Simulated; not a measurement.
```cif
data_sr2nb2o7
_symmetry_space_group_name_H-M 'Cmc2_1'
_symmetry_Int_Tables_number 36
_cell_length_a 3.9330
_cell_length_b 26.7260
_cell_length_c 5.6830
_cell_angle_alpha 90.000
_cell_angle_beta 90.000
_cell_angle_gamma 90.000
_cell_volume 597.36
loop_
_atom_site_label
_atom_site_type_symbol
_atom_site_symmetry_multiplicity
_atom_site_Wyckoff_symbol
_atom_site_fract_x
_atom_site_fract_y
_atom_site_fract_z
_atom_site_occupancy
Sr1 Sr 4 a 0.50000 0.94781 0.53510 1
Sr2 Sr 4 a 0.00000 0.71154 0.48755 1
Nb1 Nb 4 a 0.00000 0.83935 0.51509 1
Nb2 Nb 4 a 0.50000 0.55657 0.53492 1
O1 O 4 a 0.00000 0.90645 0.33154 1
O2 O 4 a 0.00000 0.79793 0.25820 1
O3 O 4 a 0.50000 0.95269 0.05814 1
O4 O 4 a 0.50000 0.50597 0.28264 1
O5 O 4 a 0.50000 0.60748 0.31716 1
O6 O 4 a 0.00000 0.64981 0.04124 1
O7 O 4 a 0.50000 0.71249 0.23482 1
_calc_subject 'Sr2Nb2O7 (Cmc2_1): band gap by G0W0 on HSE06'
_calc_method 'G0W0 on HSE06, plane waves, PAW (and 1 further level or step)'
_calc_program 'unnamed code'
_calc_settings_of_one_run 'cutoff 420 eV, 4×4×2 k-mesh, default PAW, empty bands 414, screening cutoff 72 eV, screening contour deformation, QP bands (v4, c4), PAW set soft 2'
_calc_cost '2 runs, 2 min in all on 1 × NVIDIA GB200 (shared by 2 runs) with 24 threads of Arm Neoverse V2, shared host (the runs of this entry)'
_calc_notes 'In doubt: masses and optical values from hybrid runs of this build are listed as unsure (in some of the runs), which bears on the screening that GW takes from such a start. Geometry: measured cell, ions relaxed with LDA. Limits: no spin-orbit coupling.'
_calc_hse06_gap_over_mesh_and_listed_points '4.114 eV, from k = (0.000, 0.500, 0.000) to k = Γ'
_calc_g0w0_hse06_gap_over_all_14_irreducible_mesh_points '4.693 eV, from k = (0.000, -0.500, 0.000) to k = Γ'
_calc_gw_settings '4×4×2 mesh, 414 empty bands, screening to 72 eV'
_calc_known_limits 'finite bands, screening cutoff and k mesh; no spin-orbit coupling in G0W0'
```

[Paths, hosts, dates, memory and timing lines, banners, echoed tables and standing remarks are left out of the program output.]

[Logs are printed without paths, hosts, clocks, repeated set-up lines and the standing remarks that a program may print on its own settings, such as how far it seeks lower states.]

[Runs of the session that timed out or met a known fault of the program may be left out.]

[Cells called generated may have been cut or substituted from an entry of the Crystallography Open Database or the Materials Project.]

[Hosts, paths, dates, database ids (printed as entryN), source tags and the programs' standing remarks are cut or masked in the printed files.]
